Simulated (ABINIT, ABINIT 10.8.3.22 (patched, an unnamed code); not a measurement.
# AlN (F-43m): G0W0 with ABINIT, start to end

How does a plane-wave GW calculation on AlN (F-43m) run from the first input to the gap?

Main program and level: ABINIT 10.8.3.22 (patched build); PBE and many-body steps on it, plane waves.

## (1) The structure

Symmetry: F-43m, No. 216, cubic system. Conventional cell: a = 4.368 Å, b = 4.368 Å, c = 4.368 Å, α = 90.00°, β = 90.00°, γ = 90.00°. Nearest to Al lie 4 N at 1.89 Å. Nearest to N lie 4 Al at 1.89 Å. Farther neighbours and most contacts between anions are not listed.

The cell and positions are those that the Materials Project relaxed with its own functionals (PBE, PBE+U or r2SCAN), kept fixed. This is not the form that AlN usually takes at ambient conditions.

## (2) Ground state

This step: ABINIT 10.8.3.22 (patched build); DFT, PBE, plane waves, norm-conserving pseudopotentials.

The ground-state density comes first.

run.abi reads:

```
acell 3*1.0 Angstrom
rprim 
  -0.000000000000 2.183993559600 2.183993559600
  2.183993559600 -0.000000000000 2.183993559600
  2.183993559600 2.183993559600 -0.000000000000
ntypat 2
znucl 13 7
natom 2
typat 1 2
xred 
  0.000000000000 0.000000000000 0.000000000000
  0.750000000000 0.750000000000 0.750000000000
pp_dirpath "pseudos"
pseudos "Al.upf, N.upf"
ecut 36
ngkpt 8 8 8
nshiftk 1
shiftk 0 0 0
kptopt 1
chksymbreak 0
nband 9
occopt 1
tolvrs 1e-10
nstep 60
prtwf 0
optforces 0
optstress 0
indata_prefix "in"
outdata_prefix "out"
tmpdata_prefix "tmp"
```

Command:

```sh
> abinit run.abi > log
```

Numbers of over 12 decimals in the logs are rounded to 6 here.

What it wrote:

```text
.Version 10.8.3.22 of ABINIT. v10.8.2 released Aug 2026.

 Symmetries : space group F-4 3 m (#216); Bravais cF (face-center cubic)
================================================================================
 Values of the parameters that define the memory need of the present run
     intxc =       0    ionmov =       0      iscf =       7    lmnmax =       6
     lnmax =       6     mgfft =      32  mpssoang =       3    mqgrid =    3001
     natom =       2  nloc_mem =       1    nspden =       1   nspinor =       1
    nsppol =       1      nsym =      24    n1xccc =    2501    ntypat =       2
    occopt =       1   xclevel =       2
-    mband =           9        mffmem =           1         mkmem =          29
       mpw =        1475          nfft =       32768          nkpt =          29
================================================================================
  Rough estimation (10% accuracy) of disk space for files :
================================================================================

--------------------------------------------------------------------------------
------------- Echo of variables that govern the present computation ------------
--------------------------------------------------------------------------------
 -outvars: echo values of preprocessed input variables --------
            acell      1.8897261259E+00  1.8897261259E+00  1.8897261259E+00 Bohr

      chksymbreak           0
             ecut      3.60000000E+01 Hartree
-          fftalg         112

              ixc     -101130
              kpt      0.00000000E+00  0.00000000E+00  0.00000000E+00
                       1.25000000E-01  0.00000000E+00  0.00000000E+00
                       2.50000000E-01  0.00000000E+00  0.00000000E+00
                       3.75000000E-01  0.00000000E+00  0.00000000E+00
                       5.00000000E-01  0.00000000E+00  0.00000000E+00
                       1.25000000E-01  1.25000000E-01  0.00000000E+00
                       2.50000000E-01  1.25000000E-01  0.00000000E+00
                       3.75000000E-01  1.25000000E-01  0.00000000E+00
                       5.00000000E-01  1.25000000E-01  0.00000000E+00
   [... 18 further rows ...]
                      -3.75000000E-01  5.00000000E-01  1.25000000E-01
                      -2.50000000E-01  5.00000000E-01  2.50000000E-01
         kptrlatt        8    0    0      0    8    0      0    0    8
          kptrlen      4.66933685E+01
P           mkmem          29
            natom           2
            nband           9
            ngfft          32      32      32
             nkpt          29
            nstep          60
             nsym          24
           ntypat           2
              occ      2.000000  2.000000  2.000000  2.000000  0.000000  0.000000
[...]
optforces           0
        optstress           0
            prtwf           0
            rprim     -0.0000000000E+00  2.1839935596E+00  2.1839935596E+00
[...]
spgroup         216

           tolvrs      1.00000000E-10

             xred      0.0000000000E+00  0.0000000000E+00  0.0000000000E+00
[...]
znucl       13.00000    7.00000

================================================================================

 chkinp: Checking input parameters for consistency.

================================================================================
== DATASET  1 ==================================================================
-   mpi_nproc: 1, omp_nthreads: -1 (-1 if OMP is not activated)

--- !DatasetInfo
iteration_state: {dtset: 1, }
dimensions: {natom: 2, nkpt: 29, mband: 9, nsppol: 1, nspinor: 1, nspden: 1, mpw: 1475, }
cutoff_energies: {ecut:  36.0, pawecutdg:  -1.0, }
electrons: {nelect:   8.00000000E+00, charge:   0.00000000E+00, occopt:   1.00000000E+00, tsmear:   1.00000000E-02, }

 Real(R)+Recip(G) space primitive vectors, cartesian coordinates (Bohr,Bohr^-1):
 R(1)=  0.0000000  4.1271497  4.1271497  G(1)= -0.1211490  0.1211490  0.1211490
 R(2)=  4.1271497  0.0000000  4.1271497  G(2)=  0.1211490 -0.1211490  0.1211490
 R(3)=  4.1271497  4.1271497  0.0000000  G(3)=  0.1211490  0.1211490 -0.1211490
 Unit cell volume ucvol=  1.4059849E+02 bohr^3
 Angles (23,13,12)=  6.00000000E+01  6.00000000E+01  6.00000000E+01 degrees

 getcut: wavevector=  0.0000  0.0000  0.0000  ngfft=  32  32  32
         ecut(hartree)=     36.000   => boxcut(ratio)=   2.02987

--- Pseudopotential description ------------------------------------------------
- Al Generated using ONCVPSP code by D. R. Hamann
- 13.00000   3.00000  171031                  znucl, zion, pspdat
12 -101130 2 -1 1876                          pspcod,pspxc,lmax,lloc,mmax
     nproj     2     2     2
  pspatm : epsatm=    4.08140545
         --- l  ekb(1:nproj) -->
[...]
pspatm: atomic psp has been read  and splines computed

- N Generated using ONCVPSP code by D. R. Hamann
-  7.00000   5.00000  171031                  znucl, zion, pspdat
12 -101130 1 -1 1058                          pspcod,pspxc,lmax,lloc,mmax
     nproj     2     2     0
  pspatm : epsatm=    5.20977870
         --- l  ekb(1:nproj) -->
[...]
1   -4.293905   -1.006988
 pspatm: atomic psp has been read  and splines computed

   7.43294732E+01                                ecore*ucvol(ha*bohr**3)
--------------------------------------------------------------------------------

_setup2: Arith. and geom. avg. npw (full set) are    1449.447    1449.423

================================================================================

--- !BeginCycle
iteration_state: {dtset: 1, }
solver: {iscf: 7, nstep: 60, nline: 4, wfoptalg: 0, }
tolerances: {tolvrs: 1.00E-10, }

     iter   Etot(hartree)      deltaE(h)  residm     vres2
 ETOT  1  -12.634092342631    -1.263E+01 1.154E-01 5.062E+02
 ETOT  2  -12.674579766554    -4.049E-02 1.118E-02 3.909E+02
 ETOT  3  -12.792254021089    -1.177E-01 3.968E-03 7.560E-01
 ETOT  4  -12.792395939617    -1.419E-04 2.268E-03 1.058E-02
 ETOT  5  -12.792396619737    -6.801E-07 1.683E-04 5.916E-04
 ETOT  6  -12.792396656975    -3.724E-08 2.226E-04 2.127E-06
 ETOT  7  -12.792396657092    -1.170E-10 1.632E-05 4.114E-07
 ETOT  8  -12.792396657207    -1.151E-10 2.316E-05 3.147E-09
 ETOT  9  -12.792396657208    -7.478E-13 1.662E-06 3.158E-10
 ETOT 10  -12.792396657208    -1.243E-14 2.539E-06 1.021E-11

 At SCF step   10       vres2   =  1.02E-11 < tolvrs=  1.00E-10 =>converged.

--- !ResultsGS
iteration_state: {dtset: 1, }
comment   : Summary of ground state results
lattice_vectors:
- [ -0.0000000,   4.1271497,   4.1271497, ]
- [  4.1271497,  -0.0000000,   4.1271497, ]
- [  4.1271497,   4.1271497,  -0.0000000, ]
lattice_lengths: [   5.83667,    5.83667,    5.83667, ]
lattice_angles: [ 60.000,  60.000,  60.000, ] # degrees, (23, 13, 12)
lattice_volume:   1.4059849E+02
convergence: {deltae: -1.243E-14, res2:  1.021E-11, residm:  2.539E-06, diffor:  0.000E+00, }
etotal    :  -1.27923967E+01
entropy   :   0.00000000E+00
fermie    :   1.89575042E-01
cartesian_stress_tensor: null
pressure_GPa: null
xred      :
- [  0.0000E+00,   0.0000E+00,   0.0000E+00, Al]
- [  7.5000E-01,   7.5000E-01,   7.5000E-01,  N]
cartesian_forces: null
force_length_stats: {min: null, max: null, mean: null, }

 Integrated electronic density in atomic spheres:
 ------------------------------------------------
 Atom  Sphere_radius  Integrated_density
    1        2.00000          1.10832935
    2        2.00000          5.38580503
================================================================================

 ----iterations are completed or convergence reached----

 Mean square residual over all n,k,spin=   11.386E-09; max=  25.386E-07
 reduced coordinates (array xred) for    2 atoms
       0.000000000000      0.000000000000      0.000000000000
       0.750000000000      0.750000000000      0.750000000000
 rms dE/dt=  0.0000E+00; max dE/dt=  0.0000E+00; dE/dt below (all hartree)
    1       0.000000000000      0.000000000000      0.000000000000
    2       0.000000000000      0.000000000000      0.000000000000

 cartesian coordinates (angstrom) at end:
    1      0.000000     0.000000     0.000000
    2      3.275990     3.275990     3.275990
 length scales=  1.889726125908  1.889726125908  1.889726125908 bohr
              =  1.000000000000  1.000000000000  1.000000000000 angstroms
 prteigrs : about to open file out_EIG
 Fermi (or HOMO) energy (hartree) =   0.18958   Average Vxc (hartree)=  -0.39437
 Eigenvalues (hartree) for nkpt=  29  k points:
 kpt#   1, nband=  9, wtk=  0.00195, kpt=  0.0000  0.0000  0.0000 (reduced coord)
  -0.36046    0.18958    0.18958    0.18958    0.34363    0.65223    0.65223    0.65223
   0.84170
 prteigrs : prtvol=0 or 1, do not print more k-points.

--- !EnergyTerms
iteration_state     : {dtset: 1, }
comment             : Components of total free energy in Hartree
kinetic             :  8.18806009915904E+00
hartree             :  2.82096206911134E+00
xc                  : -4.24885300507605E+00
Ewald energy        : -1.08999795989279E+01
psp_core            :  5.28664802613182E-01
local_psp           : -8.51484725719229E+00
non_local_psp       : -6.66403766895540E-01
total_energy        : -1.27923966572082E+01
total_energy_eV     : -3.48098846451088E+02
band_energy         :  3.20550667472670E-02

== END DATASET(S) ==============================================================
================================================================================

 -outvars: echo values of variables after computation  --------
           etotal     -1.2792396657E+01
            nband           9
             nkpt          29
          spgroup         216
 [... the other variables as echoed above ...]

 Calculation completed.
```

Run time: 11 s. Hardware: 1 MPI rank of Arm Neoverse V1, shared host; peak memory 0.06 GiB.

Numbers from this step:

- total energy: -348.0988 eV
- gap: 3.325 eV
- k of the valence top: 0, 0, 0
- k of the conduction bottom: 0.5, 0.5, 0
- least direct gap: 4.192 eV

The gap is indirect, with the least direct gap 0.87 eV higher.

(Continued in part 2 of 3.)

[Paths, hosts, dates, memory and timing lines, banners, echoed tables and standing remarks are left out of the program output.]

[Logs are printed without paths, hosts, clocks, repeated set-up lines and the standing remarks that a program may print on its own settings, such as how far it seeks lower states.]

[Runs of the session that timed out or met a known fault of the program may be left out.]

[Hosts, paths, dates, database ids (printed as entryN), source tags and the programs' standing remarks are cut or masked in the printed files.]

[G0W0 gaps are taken among the corrected bands and points alone; a level outside them can change the order at an edge.]

[Where the unnamed code stands beside ABINIT at settings called matched, ABINIT's density can come from a denser mesh and the files from another edition; pairs whose starting gaps differed by over 0.03 eV were left out, so agreement reads better than it is.]
